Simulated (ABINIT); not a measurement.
CsPbI2Br (P4/mmm), treated twice.

It takes space group P4/mmm (No. 123, tetragonal). The conventional cell has a = 6.375 Å, b = 6.375 Å, c = 5.962 Å, α = 90.00°, β = 90.00°, γ = 90.00°. Nearest to Cs lie 8 I at 4.36 Å and 4 Br at 4.51 Å. Pb has 2 Br at 2.98 Å and 4 I at 3.19 Å nearest. Nearest to I lie 2 Pb at 3.19 Å and 4 Cs at 4.36 Å. Br has 2 Pb at 2.98 Å and 4 Cs at 4.51 Å nearest. Farther neighbours and most contacts between anions are not listed.

```
Cs Pb I Br
1.0
     6.37530    0.00000    0.00000
     0.00000    6.37530    0.00000
     0.00000    0.00000    5.96222
Cs Pb I Br
1 1 2 1
Direct
  0.50000 0.50000 0.50000
  0.00000 0.00000 0.00000
  0.00000 0.50000 0.00000
  0.50000 0.00000 0.00000
  0.00000 0.00000 0.50000
```

The cell and positions are those that the Materials Project relaxed with its own functionals (PBE, PBE+U or r2SCAN), kept fixed. Spin-orbit coupling is left out unless a run names it.

The first (ABINIT, G0W0 on PBE, norm-conserving files, 2×2×2 mesh, 148 bands, screening to 87.1 eV, Godby-Needs plasmon pole) moved the gap on the mesh from 1.48 eV to 2.52 eV.

What gap does the second give (ABINIT, self-consistent COHSEX on PBE, norm-conserving files, 2×2×2 mesh, 148 bands, screening to 87.1 eV, static, carried to self-consistency)?

3.37 eV, that is +0.85 eV from the first. The static self-energy lacks the factor Z, and iterating it weakens the screening, so it overshoots.

The 2×2×2 mesh is coarse for this cell, which bears on the long-range parts of exchange and screening.

Where an edge is built on 6p states of lead, bismuth or thallium, scalar-relativistic gaps usually stand too wide, by a few tenths to over one eV.

Wall times in the study that this comes from, which may hold more runs than are used here (ABINIT, PBE, CsPbI2Br, 5 atoms, cutoff 34 Ha), all on 8 MPI ranks of Intel Xeon Platinum 8488C (Sapphire Rapids), shared host:

| run | k-mesh | bands | screening cutoff | frequencies | runs | wall time |
| --- | --- | --- | --- | --- | --- | --- |
| SCF | 4×4×4 | – | – | – | 1 | 3.7 min |
| states at fixed density | 2×2×2 | 162 | – | – | 1 | 3 min |
| screening | 2×2×2 | 148 | 3.2 Ha | plasmon pole | 1 | 1.9 min |
| G0W0 self-energy | 2×2×2 | 148 | 3.2 Ha | plasmon pole | 1 | 15 s |
| self-consistent COHSEX self-energy, one cycle | 2×2×2 | 148 | 3.2 Ha | – | 8 | 53 to 55 s each |
| screening, one cycle | 2×2×2 | 148 | 3.2 Ha | – | 14 | 34 to 79 s each |

Each time is that of one step. Some steps read the files of earlier runs, which need not all be listed here.

[Paths, hosts, dates, memory and timing lines, banners, echoed tables and standing remarks are left out of the program output.]

[Logs are printed without paths, hosts, clocks, repeated set-up lines and the standing remarks that a program may print on its own settings, such as how far it seeks lower states.]

[Runs of the session that timed out or met a known fault of the program may be left out.]

[Hosts, paths, dates, database ids (printed as entryN), source tags and the programs' standing remarks are cut or masked in the printed files.]

[G0W0 gaps are taken among the corrected bands and points alone; a level outside them can change the order at an edge.]

[Where the unnamed code stands beside ABINIT at settings called matched, ABINIT's density can come from a denser mesh and the files from another edition; pairs whose starting gaps differed by over 0.03 eV were left out, so agreement reads better than it is.]
